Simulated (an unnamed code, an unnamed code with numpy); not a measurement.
# Carriers in SnSeS, part 2 of 2

Aim: where do the bands of SnSeS have their extrema, how heavy are electrons and holes, and what Seebeck coefficient follows?

unnamed code; DFT PBEsol, scalar-relativistic, plane waves, PAW; PAW set soft_1.

So far. Step 5 (Band mesh and path): The path shows an indirect gap of 0.84 eV (valence top at A, conduction bottom between L and M). The least direct gap is 1.31 eV. Step 8 (Curvature at the band edges): The refined gap is 0.794 eV, 84 meV under the value on the ground-state mesh, which misses an extremum.

## Step 9: Boltzmann transport at constant relaxation time

The bands are interpolated by star functions and summed on a fine mesh. With rigid bands and one relaxation time τ, the Seebeck coefficient is free of τ and the conductivities scale with it.

This step: DFT PBEsol, scalar-relativistic, plane waves, PAW; PAW set soft_1 (unnamed code with numpy post-processing).

Numbers from this step:

```yaml
hole_density_of_states_mass_at_300_k: 5.33 m_e, all valleys
electron_density_of_states_mass_at_300_k: 1.35 m_e, all valleys; rough where light
gap_used: 0.7942 eV
```

Rigid bands, constant relaxation time; rows that the mesh does not resolve are left out; y agrees with x. Transport, by row, the first 40 of 48 rows:

```csv
T (K),"doping (cm^-3, + holes)",mu - E_VBM (eV),S x (uV/K),S z (uV/K),sigma/tau x (1/(Ω m s)),sigma/tau z (1/(Ω m s)),kappa_e/tau x (W/(m K s)),kappa_e/tau z (W/(m K s)),S² sigma/tau x (W/(m K² s)),S² sigma/tau z (W/(m K² s)),"R_H, B along z (cm³/C)",Lorenz number (1e-8 V²/K²),conductivity mass (m_e),minority/majority carriers,mean S with tau ~ 1/DOS (uV/K)
300,-1.00e21,1.035,-40.1,-31.7,7.65e19,2.63e19,5.36e14,1.81e14,1.23e11,2.64e10,-0.00458,2.33,0.471,1.30e-18,-24.2
300,-3.00e20,0.9,-93.4,-75.3,2.47e19,1.06e19,1.56e14,6.59e13,2.15e11,6.03e10,-0.0152,2.1,0.423,7.80e-16,-65.4
300,-1.00e20,0.8378,-162.2,-141.9,8.48e18,4.26e18,5.08e13,2.29e13,2.23e11,8.59e10,-0.0454,1.95,0.398,2.60e-14,-115.7
300,-3.00e19,0.7933,-253.4,-234.3,2.58e18,1.38e18,1.49e13,6.84e12,1.65e11,7.57e10,-0.151,1.87,0.388,4.90e-13,-199.8
300,-1.00e19,0.7608,-344,-325.5,8.62e17,4.69e17,4.90e12,2.27e12,1.02e11,4.97e10,-0.454,1.84,0.386,5.10e-12,-288.2
300,-3.00e18,0.7282,-446.3,-428,2.59e17,1.42e17,1.46e12,6.81e11,5.15e10,2.60e10,-1.51,1.82,0.385,6.00e-11,-389.7
300,-1.00e18,0.6994,-540.5,-522.3,8.63e16,4.74e16,4.87e11,2.27e11,2.52e10,1.29e10,-4.54,1.82,0.384,5.50e-10,-483.7
300,-1.00e17,0.6397,-738.8,-720.5,8.63e15,4.74e15,4.87e10,2.27e10,4.71e9,2.46e9,-45.4,1.82,0.384,5.60e-8,-681.8
300,1.00e17,0.2077,863.8,892.8,4.01e15,5.49e14,1.59e10,3.58e9,2.99e9,4.37e8,54.8,1.38,0.988,5.60e-8,825.9
300,1.00e18,0.1482,665.4,694.4,4.00e16,5.49e15,1.59e11,3.58e10,1.77e10,2.65e9,5.48,1.38,0.988,5.50e-10,627.5
300,3.00e18,0.1197,570.7,599.9,1.20e17,1.64e16,4.76e11,1.08e11,3.91e10,5.92e9,1.83,1.38,0.988,6.20e-11,532.9
300,1.00e19,0.0884,467.1,496.5,3.99e17,5.48e16,1.59e12,3.59e11,8.71e10,1.35e10,0.549,1.38,0.991,5.50e-12,429.4
300,3.00e19,0.0594,372.8,402.9,1.19e18,1.64e17,4.77e12,1.08e12,1.65e11,2.65e10,0.184,1.39,0.997,6.00e-13,335.5
300,1.00e20,0.026,270.5,302.9,3.87e18,5.38e17,1.59e13,3.63e12,2.83e11,4.93e10,0.0565,1.43,1.02,4.90e-14,234.2
300,3.00e20,-0.0085,179.7,218.4,1.09e19,1.57e18,4.78e13,1.11e13,3.51e11,7.48e10,0.0201,1.52,1.09,4.30e-15,145.9
300,1.00e21,-0.0601,91.3,146,2.91e19,5.08e18,1.57e14,3.93e13,2.43e11,1.08e11,0.00773,1.86,1.33,1.80e-16,66.1
600,-1.00e21,1.027,-78.9,-58.8,7.50e19,2.49e19,9.63e14,2.87e14,4.67e11,8.64e10,-0.00462,2.11,0.483,2.00e-9,-48
600,-3.00e20,0.8801,-155.2,-132.7,2.40e19,9.59e18,2.73e14,9.87e13,5.78e11,1.69e11,-0.0152,1.86,0.441,1.10e-7,-117.6
600,-1.00e20,0.7975,-239.9,-215.3,8.16e18,3.56e18,8.85e13,3.36e13,4.70e11,1.65e11,-0.0456,1.76,0.425,1.70e-6,-193.9
600,-3.00e19,0.7258,-339.6,-314.5,2.47e18,1.12e18,2.63e13,1.01e13,2.85e11,1.10e11,-0.152,1.73,0.419,2.20e-5,-289.6
600,-1.00e19,0.6663,-432.9,-407.8,8.25e17,3.77e17,8.83e12,3.40e12,1.55e11,6.27e10,-0.456,1.73,0.417,2.10e-4,-381.9
600,-3.00e18,0.6032,-534.8,-510.3,2.48e17,1.14e17,2.98e12,1.10e12,7.11e10,2.97e10,-1.51,1.92,0.416,0.0024,-484.3
600,-1.00e18,0.5471,-617,-598.1,8.49e16,3.88e16,1.94e12,5.84e11,3.23e10,1.39e10,-4.38,3.57,0.414,0.021,-575.5
600,-1.00e17,0.4641,-511.2,-609,2.00e16,8.44e15,4.66e12,1.17e12,5.22e9,3.13e9,-14.4,36.1,-,0.51,-669.7
600,1.00e17,0.4297,-141,-383.4,1.46e16,5.25e15,6.25e12,1.82e12,2.90e8,7.72e8,-9.47,69.4,-,0.51,-612.4
600,1.00e18,0.3469,646.2,618.3,3.07e16,6.97e15,3.17e12,1.43e12,1.28e10,2.66e9,6.02,19,1.26,0.021,273.9
600,3.00e18,0.291,639,703.1,8.58e16,1.84e16,1.80e12,7.88e11,3.50e10,9.11e9,2.5,3.85,1.34,0.0024,553.4
600,1.00e19,0.2287,546.4,623.4,2.83e17,6.05e16,2.84e12,1.10e12,8.46e10,2.35e10,0.772,1.8,1.35,2.20e-4,510.3
600,3.00e19,0.1714,452.9,531.3,8.46e17,1.81e17,7.69e12,2.88e12,1.74e11,5.12e10,0.259,1.62,1.35,2.40e-5,421.6
600,1.00e20,0.1076,350.1,429.1,2.78e18,6.06e17,2.54e13,9.47e12,3.41e11,1.12e11,0.0786,1.63,1.37,2.10e-6,319.7
600,3.00e20,0.0462,257.9,338.1,8.07e18,1.84e18,7.65e13,2.86e13,5.37e11,2.10e11,0.0271,1.68,1.41,2.10e-7,228.8
600,1.00e21,-0.0319,163.7,244.6,2.41e19,6.44e18,2.58e14,9.85e13,6.45e11,3.85e11,0.00906,1.88,1.55,1.40e-8,138.5
900,-1.00e21,1.011,-111.7,-82.2,7.26e19,2.28e19,1.29e15,3.41e14,9.06e11,1.54e11,-0.00469,1.93,0.503,3.20e-6,-70.7
900,-3.00e20,0.8464,-197.9,-169.8,2.31e19,8.53e18,3.74e14,1.13e14,9.05e11,2.46e11,-0.0154,1.75,0.463,9.00e-5,-154.2
900,-1.00e20,0.7399,-286.5,-258,7.86e18,3.08e18,1.26e14,3.98e13,6.45e11,2.05e11,-0.046,1.73,0.451,0.0011,-239.6
900,-3.00e19,0.6398,-382.8,-354.8,2.41e18,9.64e17,5.02e13,1.64e13,3.53e11,1.21e11,-0.15,2.25,0.444,0.013,-337.8
900,-1.00e19,0.5596,-437.8,-415,9.03e17,3.62e17,4.99e13,1.71e13,1.73e11,6.24e10,-0.385,5.99,-,0.099,-418.1
900,-3.00e18,0.5017,-392.7,-386.1,4.74e17,1.87e17,7.64e13,2.72e13,7.31e10,2.79e10,-0.631,17.6,-,0.43,-460.6
900,-1.00e18,0.4804,-330,-333.8,3.91e17,1.52e17,9.00e13,3.26e13,4.25e10,1.69e10,-0.667,25.3,-,0.75,-465.2
900,-1.00e17,0.4704,-288.7,-297.7,3.62e17,1.40e17,9.62e13,3.52e13,3.02e10,1.24e10,-0.655,29.3,-,0.97,-463.5
```

Mean of the diagonal. Seebeck coefficient against p-type doping:

```csv
p-type doping (cm^-3),300 K (μV/K),600 K (μV/K),900 K (μV/K)
1.0e17,873,-222,-282
1.0e18,675,637,-233
3.0e18,580,660,-103
1.0e19,477,572,278
3.0e19,383,479,477
1.0e20,281,376,429
3.0e20,193,285,341
1.0e21,110,191,244
```

The density of states by energy, zero at the valence-band maximum; read off at these points:

```csv
energy (eV),density of states (states/eV/cell)
-1.50,1.79
-1.40,2.07
-1.30,2.45
-1.20,2.81
-1.10,2.96
-1.06,3.28
-1.00,2.94
-0.90,2.70
-0.80,2.83
-0.70,2.65
-0.60,3.90
-0.50,4.90
-0.48,5.03
-0.40,3.31
-0.30,2.63
-0.20,2.23
-0.10,1.95
0.00,0.228
0.10,0
0.20,0
0.30,0
0.40,0
0.50,0
0.60,0
0.70,0
0.80,0.045
0.90,0.349
1.00,0.364
1.10,0.48
1.20,0.634
1.30,0.798
1.40,0.847
1.50,1.09
1.60,1.69
1.70,1.57
1.80,1.52
1.90,1.50
2.00,1.54
2.10,1.62
2.20,1.74
2.26,2.25
```

The hot, lightly doped rows show conduction by both carriers. Its onset is set by the gap, which a semilocal level does not get right.

Settings: bands on 18×18×8 points, 1519 star functions (5 a point), sums on 90×90×48; no shift of the gap.

The thermal density-of-states mass of electrons, 1.4 mₑ, agrees with 1.3 mₑ from the curvature and the valley count.

## Step 10: Results

```json
{
 "gap": "0.794 eV, indirect",
 "valence-band maximum": "k = (0, 0.08, -0.28)",
 "conduction-band minimum": "k = (0, 0.46, 0.34)",
 "electron masses (mₑ)": "0.203, 0.452, 0.659",
 "electron valleys": "6",
 "hole masses (mₑ)": "0.268, 1.28, 22.5",
 "hole valleys": "6",
 "Seebeck coefficient at 300 K, n-type 1e19 cm⁻³ (x, y, z)": "-344, -344, -326 µV/K",
 "Seebeck coefficient at 300 K, p-type 1e19 cm⁻³ (x, y, z)": "467, 467, 496 µV/K"
}
```

**Reading.** SnSeS has an indirect gap of 0.79 eV at this level, from k = (0, 0.08, -0.28) to k = (0, 0.46, 0.34), with conductivity masses of 0.35 mₑ (from the curvature) for electrons and 0.66 mₑ for holes. The conduction valley is strongly anisotropic: its heaviest mass is 3.2 times its lightest. At 1e20 cm⁻³ and 300 K the power factor over τ is larger for holes, by a factor of 1.2; equal relaxation times are assumed, which favours heavy bands. At low doping and high temperature, carriers excited across this gap cut the Seebeck coefficient and raise the Lorenz number. Between 1e17 and 1e18 cm⁻³ the Seebeck coefficient of holes falls by 198 µV/K, the (k/e) ln 10 = 198 µV/K a decade of a non-degenerate gas. At 300 K and 1e18 cm⁻³ the holes give a Lorenz number of 1.38e-8 V²/K², against 1.86e-8 for one parabolic band: bands that are flat along one direction or narrow against kT pull it down (1.49e-8 in two dimensions). Semilocal functionals usually give gaps that are too small, and light masses that are too light along with them. Spin–orbit coupling is left out, which can shift and split bands of the heavier elements. A valley off the symmetry points is so flat that its masses mean little at room temperature. The PAW files were made for PBE, whichever functional acts on the valence electrons.

Wall times in the study that this comes from, which may hold more runs than are used here (unnamed code, PBEsol, SnSeS, 3 atoms, cutoff 420 eV), all on 4 threads of Arm Neoverse V1, shared host:

| run | k-mesh | dense mesh | runs | wall time |
| --- | --- | --- | --- | --- |
| SCF | 6×6×4 | – | 1 | 1.5 s |
| cell relaxation | 9×9×4 | – | 2 | 9.3 to 19 s each |
| SCF, dense-mesh levels and bands, from a saved state | 9×9×4 | 18×18×8 | 1 | 13 s |
| SCF and states at listed k-points, from a saved state | 9×9×4 | – | 3 | 3.7 to 12 s each |

Each time is that of one step. Some steps read the files of earlier runs, which need not all be listed here.

[Launcher and loader lines and one remark on files are left out of these logs.]

[Logs are printed without paths, hosts, clocks, repeated set-up lines and the standing remarks that a program may print on its own settings, such as how far it seeks lower states.]

[Hosts, paths, dates, database ids (printed as entryN), source tags and the programs' standing remarks are cut or masked in the printed files.]
